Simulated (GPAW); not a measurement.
## O K ELNES/XANES of CaGeO3 (Pm-3m) from DFT

Aim: the near-edge shape at the O K edge of CaGeO3 (Pm-3m), and what the core hole does to it.

Program: GPAW 26.7.0. Level of theory: X-ray absorption from dipole matrix elements to empty bands, plane-wave PAW LDA. Results are calculated unless marked as measured.

## Step 1: The starting structure

The structure is cubic, space group Pm-3m (No. 221). The conventional cell has a = 3.783 Å, b = 3.783 Å, c = 3.783 Å, α = 90.00°, β = 90.00°, γ = 90.00°. Ge has 6 O at 1.89 Å nearest. Ca has 12 O at 2.68 Å nearest. O has 2 Ge at 1.89 Å and 4 Ca at 2.68 Å nearest. Farther neighbours and most contacts between anions are not listed.

As a file:

```cif
data_structure
_symmetry_space_group_name_H-M 'P 1'
_symmetry_Int_Tables_number 1
_cell_length_a 3.7832
_cell_length_b 3.7832
_cell_length_c 3.7832
_cell_angle_alpha 90.000
_cell_angle_beta 90.000
_cell_angle_gamma 90.000
_cell_volume 54.15
loop_
_atom_site_label
_atom_site_type_symbol
_atom_site_fract_x
_atom_site_fract_y
_atom_site_fract_z
_atom_site_occupancy
Ge1 Ge 0.50000 0.50000 0.50000 1
Ca2 Ca 0.00000 0.00000 0.00000 1
O3 O 0.00000 0.50000 0.50000 1
O4 O 0.50000 0.00000 0.50000 1
O5 O 0.50000 0.50000 0.00000 1
```

## Step 2: Ground state of the crystal

A plain self-consistent run shows whether there is a gap, which decides the set-up of the core-hole run.

scf.py reads:

```python
import numpy as np
from ase import Atoms
from ase.parallel import parprint, paropen
from gpaw import GPAW, PW, FermiDirac, Mixer, MixerDif, setup_paths
from gpaw.test import gen
setup_paths.insert(0, '.')
gen('O', name='nch1s', xcname='LDA', corehole=(1, 0, 0), write_xml=True)
from gpaw.mpi import world
world.barrier()

atoms = Atoms('GeCaO3',
    cell=[[3.783237, 0, 0],
     [0, 3.783237, 0],
     [0, 0, 3.783237]],
    scaled_positions=[[0.5, 0.5, 0.5],
     [0, 0, 0],
     [0, 0.5, 0.5],
     [0.5, 0, 0.5],
     [0.5, 0.5, 0]],
    pbc=True)
atoms.calc = calc = GPAW(legacy_gpaw=True, mode=PW(500), xc='LDA', setups={2: 'nch1s'},
    kpts={'size': (7, 7, 7), 'gamma': True}, occupations=FermiDirac(0.05),
    charge=0, mixer=Mixer(0.1, 5, 50), maxiter=150,
    convergence={'density': 0.0001}, txt='scf.txt')
energy = atoms.get_potential_energy() + calc.get_reference_energy()
ef = calc.get_fermi_level()
out = dict(energy=energy, fermi=ef, forces=atoms.get_forces().tolist())
parprint(f'all-electron energy {energy:.4f} eV, Fermi level {ef:.4f} eV')
ev = np.array([[calc.get_eigenvalues(k, s) for k in range(len(calc.get_ibz_k_points()))] for s in range(calc.get_number_of_spins())])
out['homo'], out['lumo'], out['counts'] = ev[ev < ef].max(), ev[ev > ef].min(), sorted(set((ev < ef).sum((0, 2)).tolist()))
out['filled'] = (ev[:, 0] < ef).sum(1).tolist()
import json
with paropen('out.json', 'w') as f:
    json.dump(out, f)
```

Started as:

```sh
OMP_NUM_THREADS=1 mpirun -n 4 gpaw python scf.py
```

Numbers of over 12 decimals in the logs are rounded to 6 here.

The program printed:

```text
Input parameters:
  convergence: {density: 0.0001}
  kpts: {gamma: True,
         size: (7, 7, 7)}
  maxiter: 150
  mixer: {backend: pulay,
          beta: 0.1,
          method: separate,
          nmaxold: 5,
          weight: 50}
  mode: {ecut: 500.0,
         name: pw}
  occupations: {fixmagmom: False,
                name: fermi-dirac,
                width: 0.05}
  setups: {2: nch1s}

Initialize ...

[... PAW data sets ...]

Reference energy: -81567.954774  # eV

Spin-paired calculation

[... convergence settings ...]
Symmetries present (total): 16
  [... symmetry matrices ...]

343 k-points: 7 x 7 x 7 Monkhorst-Pack grid
40 k-points in the irreducible part of the Brillouin zone
       k-points in crystal coordinates                weights
   0:     0.00000000    0.00000000    0.00000000          1/343
   1:     0.00000000    0.14285714    0.00000000          4/343
   2:     0.00000000    0.14285714    0.14285714          4/343
   3:     0.00000000    0.28571429    0.00000000          4/343
   4:     0.00000000    0.28571429    0.14285714          8/343
   5:     0.00000000    0.28571429    0.28571429          4/343
   6:     0.00000000    0.42857143    0.00000000          4/343
   7:     0.00000000    0.42857143    0.14285714          8/343
   8:     0.00000000    0.42857143    0.28571429          8/343
   9:     0.00000000    0.42857143    0.42857143          4/343
          ...
  39:     0.42857143    0.42857143    0.42857143          8/343

Wave functions: Plane wave expansion
  Cutoff energy: 500.000 eV
  Number of coefficients (min, max): 1357, 1388
  Pulay-stress correction: 0.000000 eV/Ang^3 (de/decut=0.000000)
  Using FFTW library
  Wavefunction extrapolation:
    Improved wavefunction reuse through dual PAW basis

Occupation numbers: Fermi-Dirac:
  width: 0.0500  # eV

Eigensolver
   Davidson(niter=2)

Densities:
  Coarse grid: 20*20*20 grid
  Fine grid: 40*40*40 grid
  Total Charge: 0.000000

Density mixing:
  Method: separate
  Backend: pulay
  Linear mixing parameter: 0.1
  old densities: 5
  Width of damping distribution: 1.1
  Damping of long wavelength oscillations: 50

[... Hamiltonian set-up ...]
Number of atoms: 5
Number of atomic orbitals: 21
Number of bands in calculation: 21
Number of valence electrons: 32
Bands to converge: occupied

... initialized

Initializing position-dependent things.

Density initialized from atomic densities
Creating initial wave functions:
  21 bands from LCAO basis set

Positions:
   0 Ge     1.891619    1.891619    1.891619    ( 0.0000,  0.0000,  0.0000)
   1 Ca     0.000000    0.000000    0.000000    ( 0.0000,  0.0000,  0.0000)
   2 O      0.000000    1.891619    1.891619    ( 0.0000,  0.0000,  0.0000)
   3 O      1.891619    0.000000    1.891619    ( 0.0000,  0.0000,  0.0000)
   4 O      1.891619    1.891619    0.000000    ( 0.0000,  0.0000,  0.0000)

Unit cell:
           periodic     x           y           z      points  spacing
  1. axis:    yes    3.783237    0.000000    0.000000    20     0.1892
  2. axis:    yes    0.000000    3.783237    0.000000    20     0.1892
  3. axis:    yes    0.000000    0.000000    3.783237    20     0.1892

  Lengths:   3.783237   3.783237   3.783237
  Angles:   90.000000  90.000000  90.000000

Effective grid spacing dv^(1/3) = 0.1892

iter:   1   -38.985579
iter:   2   -37.418452   -0.70  -0.88
iter:   3   -35.817463   -0.75  -1.00
iter:   4   -35.982064   -1.03  -1.34
iter:   5   -35.713288   -1.58  -1.57
iter:   6   -35.710150   -3.48  -2.25
iter:   7   -35.711635c  -2.80  -2.38
iter:   8   -35.708624c  -4.39  -2.40
iter:   9   -35.705700c  -3.61  -2.50
iter:  10   -35.709698c  -3.59  -3.11
iter:  11   -35.710092c  -2.83  -2.47
iter:  12   -35.705739c  -3.73  -2.48
iter:  13   -35.705579c  -4.39  -3.13
iter:  14   -35.705595c  -5.91  -3.85
iter:  15   -35.705588c  -6.26  -3.85
iter:  16   -35.705583c  -6.94  -4.05c
iter:  17   -35.705584c  -8.02c -4.58c

Converged after 17 iterations.

Dipole moment: (-0.000000, -0.000000, -0.000000) |e|*Ang

Energy contributions relative to reference atoms: (reference = -81567.954774)

Kinetic:        +23.194668
Potential:      -16.859924
External:        +0.000000
XC:             -41.581891
Entropy (-ST):   -0.000589
Local:           -0.458142
SIC:             +0.000000
--------------------------
Free energy:    -35.705878
Extrapolated:   -35.705584

Showing only first 2 kpts
 Kpt  Band  Eigenvalues  Occupancy
  0    14      5.49962    2.00000
  0    15      5.49962    2.00000
  0    16      6.73410    0.46278
  0    17     12.27107    0.00000

  1    14      5.41530    2.00000
  1    15      5.41530    2.00000
  1    16      7.66955    0.00000
  1    17     11.53003    0.00000

Fermi level: 6.67407

Gap: 0.276 eV
Transition (v -> c):
  (s=0, k=39, n=15, [0.43, 0.43, 0.43]) -> (s=0, k=0, n=16, [0.00, 0.00, 0.00])
Direct/indirect transitions are different
Direct gap: 1.234 eV
Transition at: (s=0, k=0, n=15, [0.00, 0.00, 0.00])

Forces in eV/Ang:
  0 Ge    0.00000    0.00000    0.00000
  1 Ca   -0.00000    0.00000    0.00000
  2 O     0.00000    0.00000    0.00000
  3 O     0.00000    0.00000    0.00000
  4 O     0.00000    0.00000    0.00000
Scalar-relativistic atomic LDA calculation for O (Oxygen, Z=8)
Core hole in 1s state (1s occupation: 2.0)
300 radial gridpoints.
|------------------------------------------------|
|------------------------------------------------|
[... the atom generator's iteration count ...]

Energy contributions:
-------------------------
Kinetic:      +74.266897
XC:            -7.772280
Potential:   -141.018865
-------------------------
Total:        -74.524248

state      eigenvalue         ekin         rmax
-----------------------------------------------
1s^2.0 :   -18.772897    28.821965        0.130
2s^2.0 :    -0.872866     3.204810        0.874
2p^4.0 :    -0.337925     2.553337        0.813
-----------------------------------------------
(units: Bohr and Hartree)

Generating PAW setup
Kinetic energy of the core from tauc = 57.689706
Cutoffs:
rc(s)=1.300
rc(p)=1.130
rc(d)=1.170
rc(vbar)=1.300
rc(comp)=1.260
rc(nct)=1.300

Kinetic energy of the core states: 57.643930
Charge: 0.0
Core electrons: 2.0
Valence electrons: 6.0
Pseudo-core charge: 0.000776
Shape function alpha=6.299
Pseudo-electron charge 5.666261
state    eigenvalue         norm
--------------------------------
2s(2) :    -0.872866     1.079797
*s    :     0.127134
2p(4) :    -0.337925     0.876472
*p    :     0.662075
*d    :     0.000000
--------------------------------

Diagonalizing with gridspacing h=0.050

state   all-electron     PAW
-------------------------------
2s:      -0.872866    -0.873954
2p:      -0.337925    -0.341740
*d:                    0.050276
*f:                    0.077289
-------------------------------
all-electron energy -81603.6604 eV, Fermi level 6.6741 eV
```

The job ended after 6.6 s (4 MPI ranks of Arm Neoverse V2, shared host; peak memory 0.18 GiB).

The mesh shows a gap of only 0.28 eV, so the system is treated as a metal and the core electron is put at the Fermi level (neutral cell).

## Step 3: Spectrum without a core hole, O atom 3

Without a hole the spectrum is the empty density of states of the right symmetry on the absorber, weighted by matrix elements. It needs only the small cell and serves as the baseline. The data set with a hole of occupation 0 only carries the core orbital.

The absorber has 2 Ge at 1.89 Å (linear, site symmetry 4/mmm).

xas.py reads:

```python
import numpy as np
from ase import Atoms
from ase.parallel import parprint, paropen
from gpaw import GPAW, PW, FermiDirac, Mixer, MixerDif, setup_paths
from gpaw.test import gen
setup_paths.insert(0, '.')
gen('O', name='nch1s', xcname='LDA', corehole=(1, 0, 0), write_xml=True)
from gpaw.mpi import world
world.barrier()

atoms = Atoms('GeCaO3',
    cell=[[3.783237, 0, 0],
     [0, 3.783237, 0],
     [0, 0, 3.783237]],
    scaled_positions=[[0.5, 0.5, 0.5],
     [0, 0, 0],
     [0, 0.5, 0.5],
     [0.5, 0, 0.5],
     [0.5, 0.5, 0]],
    pbc=True)
atoms.calc = calc = GPAW(legacy_gpaw=True, mode=PW(500), xc='LDA', setups={2: 'nch1s'},
    kpts={'size': (9, 9, 9), 'gamma': True}, occupations=FermiDirac(0.1),
    charge=0, mixer=Mixer(0.1, 5, 50), maxiter=150,
    convergence={'density': 0.0001}, txt='scf.txt')
energy = atoms.get_potential_energy() + calc.get_reference_energy()
ef = calc.get_fermi_level()
out = dict(energy=energy, fermi=ef, forces=atoms.get_forces().tolist())
parprint(f'all-electron energy {energy:.4f} eV, Fermi level {ef:.4f} eV')
ev = np.array([[calc.get_eigenvalues(k, s) for k in range(len(calc.get_ibz_k_points()))] for s in range(calc.get_number_of_spins())])
out['homo'], out['lumo'], out['counts'] = ev[ev < ef].max(), ev[ev > ef].min(), sorted(set((ev < ef).sum((0, 2)).tolist()))
out['filled'] = (ev[:, 0] < ef).sum(1).tolist()

from ase.units import Ha
from gpaw.xas import dipole_matrix_elements
nb = int(calc.get_number_of_electrons() / 2) + 36
top = nb
nscf = calc.fixed_density(kpts={'size': (6, 6, 6), 'gamma': True},
    convergence={'eigenstates': 1.0}, txt='nscf.txt')
nscf.diagonalize_full_hamiltonian(nbands=nb)
cell = atoms.cell.array
ops = [cell.T @ U.T @ np.linalg.inv(cell.T) for U in nscf.wfs.kd.symmetry.op_scc]
E = np.arange(-25, 34, 0.1)
fwhm = np.interp(E, [4, 25], [0.9, 3.5])
Y, X, zero, highest = 0, 0, 1e9, 1e9
for spin in range(nscf.get_number_of_spins()):
    wfs = nscf.wfs
    A = dipole_matrix_elements(wfs.setups[2])
    eps = np.zeros((wfs.kd.nibzkpts, nb))
    d = np.zeros((3, A.shape[1], wfs.kd.nibzkpts, nb), complex)
    for kpt in wfs.kpt_u:
        if kpt.s == spin and 2 in kpt.P_ani:
            eps[kpt.k] = kpt.eps_n * Ha
            d[:, :, kpt.k] = (kpt.weight * wfs.nspins / 2) ** 0.5 * np.inner(A, kpt.P_ani[2])
    world.sum(eps)
    world.sum(d)
    T = np.einsum('amkn,bmkn->abkn', d, d.conj()).real
    T = sum(np.einsum('ai,ijkn,bj->abkn', R, T, R) for R in ops) / len(ops)
    empty = eps > ef
    zero, highest = min(zero, eps[empty].min()), min(highest, eps[:, top - 1].min())
    lines = [(eps, T, empty)] if spin == 0 else lines + [(eps, T, empty)]
for eps, T, empty in lines:
    f = np.einsum('aakn->akn', T).reshape(3, -1)
    x = eps.ravel() - zero
    w = np.interp(x, E, fwhm) / 2.35482
    g = np.exp(-0.5 * ((E[:, None] - x) / w) ** 2) / (w * (2 * np.pi) ** 0.5)
    Y = Y + (f * empty.ravel()) @ g.T
    X = X + (f * ~empty.ravel()) @ g.T
out.update(E=E.round(2).tolist(), xas=Y.tolist(), xes=X.tolist(), zero=zero, valid=highest - zero, nk=len(eps), nb=nb)
for i in range(0, len(E), 10):
    parprint(f'{E[i]:7.2f}', *(f'{v:10.3e}' for v in Y[:, i]))
import json
with paropen('out.json', 'w') as f:
    json.dump(out, f)
```

Started as:

```sh
OMP_NUM_THREADS=1 mpirun -n 4 gpaw python xas.py
```

The program printed:

```text
Input parameters:
  convergence: {density: 0.0001}
  kpts: {gamma: True,
         size: (9, 9, 9)}
  maxiter: 150
  mixer: {backend: pulay,
          beta: 0.1,
          method: separate,
          nmaxold: 5,
          weight: 50}
  mode: {ecut: 500.0,
         name: pw}
  occupations: {fixmagmom: False,
                name: fermi-dirac,
                width: 0.1}
  setups: {2: nch1s}

Initialize ...

[...]
*p    :     0.662075
*d    :     0.000000
--------------------------------

Diagonalizing with gridspacing h=0.050

state   all-electron     PAW
-------------------------------
2s:      -0.872866    -0.873954
2p:      -0.337925    -0.341740
*d:                    0.050276
*f:                    0.077289
-------------------------------
all-electron energy -81603.6555 eV, Fermi level 6.9027 eV
[...]
32.00  2.074e-05  3.662e-05  3.662e-05
  33.00  1.374e-05  3.180e-05  3.180e-05
[key lines of the parts left out:]
Converged after 20 iterations.
Dipole moment: (-0.000000, -0.000000, -0.000000) |e|*Ang
Free energy:    -35.701654
Fermi level: 6.90272
```

Elapsed: 65 s, on 4 MPI ranks; peak memory 0.44 GiB.

The O K spectrum, O atom 3, no core hole (energy from the lowest empty level; intensity scaled to a mean of 1 over the first 20 eV):

```csv
E (eV),intensity
-2.0,0.00
-1.5,0.00
-1.0,0.00
-0.5,0.02
0.0,0.05
0.5,0.10
1.0,0.11
1.5,0.09
2.0,0.24
2.5,0.48
3.0,0.40
3.5,0.67
4.0,0.87
4.5,1.10
5.0,1.59
5.5,1.78
6.0,1.49
6.5,0.79
7.0,0.51
7.5,0.70
8.0,1.05
8.5,1.45
9.0,1.72
9.5,1.81
10.0,1.93
10.5,2.19
11.0,2.49
11.5,2.63
12.0,2.53
12.5,2.20
13.0,1.69
13.5,1.12
14.0,0.68
14.5,0.46
15.0,0.42
15.5,0.45
16.0,0.49
16.5,0.52
17.0,0.53
17.5,0.52
18.0,0.49
18.5,0.45
19.0,0.43
19.5,0.44
20.0,0.48
20.5,0.54
21.0,0.62
21.5,0.71
22.0,0.79
22.5,0.86
23.0,0.91
23.5,0.93
24.0,0.92
24.5,0.89
25.0,0.84
25.5,0.80
26.0,0.76
26.5,0.73
27.0,0.69
27.5,0.65
28.0,0.62
28.5,0.59
29.0,0.56
29.5,0.53
30.0,0.51
30.5,0.48
31.0,0.44
```

Main maxima below 24 eV (height): 2.6 eV (0.48), 5.5 eV (1.78), 11.5 eV (2.63), 17.0 eV (0.53) and 23.5 eV (0.93). A K edge sees empty p states on the absorber.

The same matrix elements for filled bands give the O K emission of O atom 3 (ground-state approximation; energy from the lowest empty level, largest value 1):

```csv
E (eV),emission
-24.00,0.00
-23.25,0.00
-22.50,0.00
-21.75,0.00
-21.00,0.00
-20.25,0.00
-19.50,0.00
-18.75,0.00
-18.00,0.00
-17.25,0.00
-16.50,0.00
-15.75,0.00
-15.00,0.00
-14.25,0.00
-13.50,0.00
-12.75,0.01
-12.00,0.02
-11.25,0.03
-10.50,0.05
-9.75,0.07
-9.00,0.06
-8.25,0.08
-7.50,0.16
-6.75,0.16
-6.00,0.25
-5.25,0.39
-4.50,0.49
-3.75,0.63
-3.00,0.89
-2.25,0.83
-1.50,0.30
-0.75,0.02
0.00,0.00
0.75,0.00
1.50,0.00
2.25,0.00
3.00,0.00
```

Emission maxima: -2.6 eV (1.00).

## Step 4: Reference energy of the supercell

The photon energy needs a difference of total energies, so the cell and mesh of the coming hole run are first run without a hole.

scf.py, as its differences from that of step 2:

```diff
@@ -10,7 +10,10 @@
 
-atoms = Atoms('GeCaO3',
-    cell=[[3.783237, 0, 0],
-     [0, 3.783237, 0],
-     [0, 0, 3.783237]],
-    scaled_positions=[[0.5, 0.5, 0.5],
+atoms = Atoms('Ge4Ca4O12',
+    cell=[[3.783237, 3.783237, 3.783237],
+     [-3.783237, 3.783237, -3.783237],
+     [-3.783237, -3.783237, 3.783237]],
+    scaled_positions=[[0.5, 0, 0],
+     [0.5, 0.5, 0.5],
+     [0, 0, 0.5],
+     [0, 0.5, 0],
      [0, 0, 0],
@@ -18,6 +21,18 @@
      [0.5, 0, 0.5],
-     [0.5, 0.5, 0]],
+     [0.5, 0.5, 0],
+     [0.5, 0.25, 0.25],
+     [0.5, 0.75, 0.75],
+     [0, 0.25, 0.75],
+     [0, 0.75, 0.25],
+     [0.25, 0.75, 0],
+     [0.25, 0.25, 0.5],
+     [0.75, 0.75, 0.5],
+     [0.75, 0.25, 0],
+     [0.25, 0, 0.75],
+     [0.25, 0.5, 0.25],
+     [0.75, 0, 0.25],
+     [0.75, 0.5, 0.75]],
     pbc=True)
-atoms.calc = calc = GPAW(legacy_gpaw=True, mode=PW(500), xc='LDA', setups={2: 'nch1s'},
-    kpts={'size': (7, 7, 7), 'gamma': True}, occupations=FermiDirac(0.05),
+atoms.calc = calc = GPAW(legacy_gpaw=True, mode=PW(500), xc='LDA', setups={8: 'nch1s'},
+    kpts={'size': (4, 4, 4), 'gamma': True}, occupations=FermiDirac(0.1),
     charge=0, mixer=Mixer(0.1, 5, 50), maxiter=150,
```

Started as:

```sh
OMP_NUM_THREADS=1 mpirun -n 4 gpaw python scf.py
```

The program printed:

```text
Input parameters:
  convergence: {density: 0.0001}
  kpts: {gamma: True,
         size: (4, 4, 4)}
  maxiter: 150
  mixer: {backend: pulay,
          beta: 0.1,
          method: separate,
          nmaxold: 5,
          weight: 50}
  mode: {ecut: 500.0,
         name: pw}
  occupations: {fixmagmom: False,
                name: fermi-dirac,
                width: 0.1}
  setups: {8: nch1s}

Initialize ...

[...]
2s(2) :    -0.872866     1.079797
*s    :     0.127134
2p(4) :    -0.337925     0.876472
*p    :     0.662075
*d    :     0.000000
--------------------------------

Diagonalizing with gridspacing h=0.050

state   all-electron     PAW
-------------------------------
2s:      -0.872866    -0.873954
2p:      -0.337925    -0.341740
*d:                    0.050276
*f:                    0.077289
-------------------------------
all-electron energy -326414.6219 eV, Fermi level 6.8247 eV
[key lines of the parts left out:]
Converged after 20 iterations.
Dipole moment: (0.000000, 0.000000, 0.000000) |e|*Ang
Free energy:   -142.809649
Fermi level: 6.82466
```

Wall time 84 s (4 MPI ranks); peak memory 0.36 GiB; 5.6 min of CPU time.

Reference energy: -326414.622 eV with the cores included.

(Part 1 of 3 ends here.)

[Banner, clock and machine lines of the logs are left out without a mark of their own.]

[Logs are printed without paths, hosts, clocks, repeated set-up lines and the standing remarks that a program may print on its own settings, such as how far it seeks lower states.]

[Hosts, paths, dates, database ids (printed as entryN), source tags and the programs' standing remarks are cut or masked in the printed files.]

[Lists of maxima count a maximum above −3 eV only where it reaches 4 % of the highest in the window and stands out from its surroundings by 2 % of it (1.5 % where it reaches 55 %); shoulders and weaker maxima are passed over, and of the rest the first, up to two pre-edge ones and the few strongest are named.]
